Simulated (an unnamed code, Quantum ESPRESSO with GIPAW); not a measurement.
# Shieldings and field gradients in K2LiAlH6, part 2 of 2

Aim: the magnetic shielding tensor of every site in K2LiAlH6 and the field gradients at its nuclei.

Quantum ESPRESSO with GIPAW; PBEsol.

So far. Step 3 (GIPAW: job nmr): K, Al and Li sit on cubic site symmetry, where the tensor must be isotropic. An axis of order three or more runs through H, so two principal values coincide and the skew is ±1. In this run the largest span is that of H (site symmetry 4mm), with principal values 18.64, 20.66 and 20.66 ppm.

## Step 4: Field gradients

Level of this step: DFT, PBEsol, plane-wave PAW, default files, scalar-relativistic, field gradients (unnamed code).

2H has a quadrupole moment, which couples to the field gradient and broadens the lines. The gradient is a property of the ground-state density and needs no response; it is taken from a second code that counts the whole PAW charge. C_Q = eQV_zz/h, with Q = 0.00285783 barn for 2H.

This step: DFT, PBEsol, plane-wave PAW, default files (PAW set soft_2), scalar-relativistic, field gradients (unnamed code), on the same atoms.

Input file input.yaml:

```yaml
crystal:
  lattice:
    - [0.0, 3.8803495304, 3.8803495304]
    - [3.8803495304, 0.0, 3.8803495304]
    - [3.8803495304, 3.8803495304, 0.0]
  atoms:
    - { symbol: K, position: [0.25, 0.25, 0.25] }
    - { symbol: K, position: [0.75, 0.75, 0.75] }
    - { symbol: Al, position: [0.0, 0.0, 0.0] }
    - { symbol: Li, position: [0.5, 0.5, 0.5] }
    - { symbol: H, position: [0.7697073591, 0.7697073591, 0.2302926409] }
    - { symbol: H, position: [0.2302926409, 0.2302926409, 0.7697073591] }
    - { symbol: H, position: [0.2302926409, 0.7697073591, 0.2302926409] }
    - { symbol: H, position: [0.2302926409, 0.7697073591, 0.7697073591] }
    - { symbol: H, position: [0.7697073591, 0.2302926409, 0.7697073591] }
    - { symbol: H, position: [0.7697073591, 0.2302926409, 0.2302926409] }
kpoints:
  mp_grid: { grid: [4, 4, 4] }
scf:
  occupations: { method: fixed }
hamiltonian:
  xc: pbesol
output:
  forces: false
  stress: false
  efg:
    quadrupole_moments_barn: { K: 0.0603, Al: 0.1466, Li: -0.0401, H: 0.00285783 }
  write_density: true
  write_potential: true
  elf: true
  volumetric_format: npy
```

Command:

```bash
dft run input.yaml --threads 4 --pin off --max-ram 8192MiB --backend cpu --events-out ev --progress --plain --runs-dir out
```

Log:

```text
[... set-up, SCF cycles and energies left out ...]
--- PAW observables at the nuclei: V_zz in 10²¹ V/m², potentials from the cell's mean, atoms counted from 1 ---
  atom   1  K  V_zz =    -0.000000   η = 0.0000   by run symmetry: forbidden   C_q = -0.0000 MHz
  atom   2  K  V_zz =    -0.000000   η = 0.0000   by run symmetry: forbidden   C_q = -0.0000 MHz
  atom   3  Al V_zz =    -0.000000   η = 0.0000   by run symmetry: forbidden   C_q = -0.0000 MHz
  atom   4  Li V_zz =    -0.000000   η = 0.0000   by run symmetry: forbidden   C_q = +0.0000 MHz
  atom   5  H  V_zz =    +0.573543   η = 0.0000   by run symmetry: allowed   C_q = +0.0396 MHz
  atom   6  H  V_zz =    +0.573543   η = 0.0000   by run symmetry: allowed   C_q = +0.0396 MHz
  atom   7  H  V_zz =    +0.573543   η = 0.0000   by run symmetry: allowed   C_q = +0.0396 MHz
  atom   8  H  V_zz =    +0.573543   η = 0.0000   by run symmetry: allowed   C_q = +0.0396 MHz
  atom   9  H  V_zz =    +0.573543   η = 0.0000   by run symmetry: allowed   C_q = +0.0396 MHz
  atom  10  H  V_zz =    +0.573543   η = 0.0000   by run symmetry: allowed   C_q = +0.0396 MHz
--- Band table (eV; the first three rows and the last of 8) ---
  k-point 0: bands = ["-41.6315", "-25.8981", "-25.8423", "-9.5984", "-9.5984", "-9.5984", "-9.4089", "-9.4089", "-9.4089", "-3.7735", "0.1336", "0.1336", "0.1336", "2.4548", "2.4548", "5.2807", "8.2816", "8.2816", "8.2816", "8.8621", "8.8621", "8.8621", "11.1198", "11.1198", "12.2062"]
  k-point 1: bands = ["-41.6315", "-25.8895", "-25.8500", "-9.6004", "-9.5772", "-9.5772", "-9.4756", "-9.4431", "-9.4431", "-3.4354", "-0.2841", "0.3592", "0.3592", "2.1702", "2.1702", "5.9699", "7.5588", "8.4659", "8.8617", "8.8617", "9.1169", "9.1169", "10.5430", "10.5430", "12.1244"]
  k-point 2: bands = ["-41.6315", "-25.8693", "-25.8693", "-9.5875", "-9.5546", "-9.5201", "-9.5201", "-9.5132", "-9.5132", "-3.0186", "-0.7336", "0.6700", "0.6700", "1.8178", "1.8178", "6.1023", "7.0918", "9.0130", "9.0130", "9.5616", "9.5616", "10.2328", "10.5819", "10.8898", "10.8898"]
  k-point 7: bands = ["-41.6315", "-25.8689", "-25.8689", "-9.7454", "-9.7110", "-9.5308", "-9.5308", "-9.3648", "-9.3626", "-2.7545", "-0.0792", "-0.0792", "0.1332", "1.6173", "2.2076", "7.6051", "7.6051", "8.5240", "8.5240", "8.6666", "9.0402", "10.1193", "10.7451", "10.7451", "11.1523"]

[the lines on potentials at the nuclei are left out]
```

Run time: 0.87 s. Hardware: 4 threads of Arm Neoverse V1, shared host; peak memory 0.4 GiB.

The same from gipaw.x, job efg, which warns that it leaves out the neighbours' augmentation charge. V_zz in 10²¹ V/m²:

```csv
site,unnamed code,gipaw.x,"η_Q, first","η_Q, second"
H,0.574,1.042,0.00,0.00
```

Among gradients over 0.05 the ratio is farthest from one on H, by 82 %; the first column is used below.

## Step 5: From shieldings to shifts

A shielding is counted from the bare nucleus and a shift from a reference compound, with the opposite sign. A fitted line does better than one reference, as its slope takes up part of the functional's error. For ¹H and ⁷Li, with little paramagnetic shielding, slope and scatter come mostly from geometry, vibration and the shape term.

Shifts follow from reference lines fitted to measured solids with this functional and these files. 7Li: δ = (87.45 − σ), zero at aqueous Li+, fitted to 8 measured values, from Li2CO3, Li2O, Li2S, Li2Si2O5, LiBr, LiCl, LiF and LiPF6, with a scatter of 0.96 ppm r.m.s., with σ taken with the shape term of a sphere (6.0 ppm here); 1H: δ = (29.71 − σ) / 1.204, zero at TMS, fitted to 11 measured values, from Ca(BH4)2, Ca(OH)2, CsH2PO4, LiBH4, LiH, MgH2, NaH, NaOH and NH4H2PO4, with a scatter of 0.61 ppm r.m.s., with σ taken with the shape term of a sphere (6.0 ppm here). Kinds of site that fitted badly were split off after the misses were seen, so the scatter is that of the points kept.

Covalently bonded atoms count as neighbours within 1.18 times the sum of their radii. Otherwise a cation's neighbours lie within 1.2 times its shortest bond (1.3 for large cations, each anion's radius taken off where they differ), and an anion's are the cations that count it.

| site | atom no. | atoms in cell | surroundings | bonds (Å) | δ_iso (ppm) | C_Q (MHz) | η_Q |
| --- | --- | --- | --- | --- | --- | --- | --- |
| K | 1 | 2 | KH12 | 2.748 | - | 0.00 | 0.00 |
| Al | 3 | 1 | AlH6 | 1.787 | - | 0.00 | 0.00 |
| Li | 4 | 1 | LiH6 | 2.093 | -3.77 | 0.000 | 0.00 |
| H | 5 | 6 | bound to Al | 1.787 | 3.13 | 0.040 | 0.00 |

Simulated spectrum, 7Li fast MAS, 16.4 T (271.4 MHz), lines broadened by 0.5 ppm; rigid lattice, with dipolar and J couplings and satellite transitions left out: a single narrow line at -3.77 ppm.

Simulated spectrum, 1H MAS at 60 kHz, 18.8 T (800.5 MHz), lines broadened by 0.5 ppm; rigid lattice, with dipolar and J couplings left out: a single narrow line at 3.13 ppm.

## Step 6: Outcome

```
7Li shift                         : -3.77 ppm
1H shift                          : 3.13 ppm
2H size of C_Q                    : 0.040 MHz
27Al shielding without shape term : 569.8 ppm
39K shielding without shape term  : 1178.3 ppm
```

What this shows: 7Li has one site (LiH6), with isotropic shift -3.77 ppm. 1H has one site (bound to Al), with isotropic shift 3.13 ppm. No sound run at another cutoff or mesh is at hand, so convergence rests on the f-sum rule and on experience with these files. Hydrogen's values are less sure: spans of ¹H carry errors of some ppm on PAW files, the bulk susceptibility matters on its narrow scale, and it is treated as a fixed classical nucleus at 0 K. This build of gipaw.x prints that it is not audited and that its numbers are no references by themselves. It also reports spline_ps as false although the input sets it; why was not traced.

[Banner, clock, file and message-heading lines were taken out of the pw.x and gipaw.x logs.]

[Logs are printed without paths, hosts, clocks, repeated set-up lines and the standing remarks that a program may print on its own settings, such as how far it seeks lower states.]

[Hosts, paths, dates, database ids (printed as entryN), source tags and the programs' standing remarks are cut or masked in the printed files.]

[Where no reference line passes its bar on scatter, no shift is given, so a measured shift of this compound may stand uncompared.]

[This study's Quantum ESPRESSO runs used a patched development version (8.0dev).]
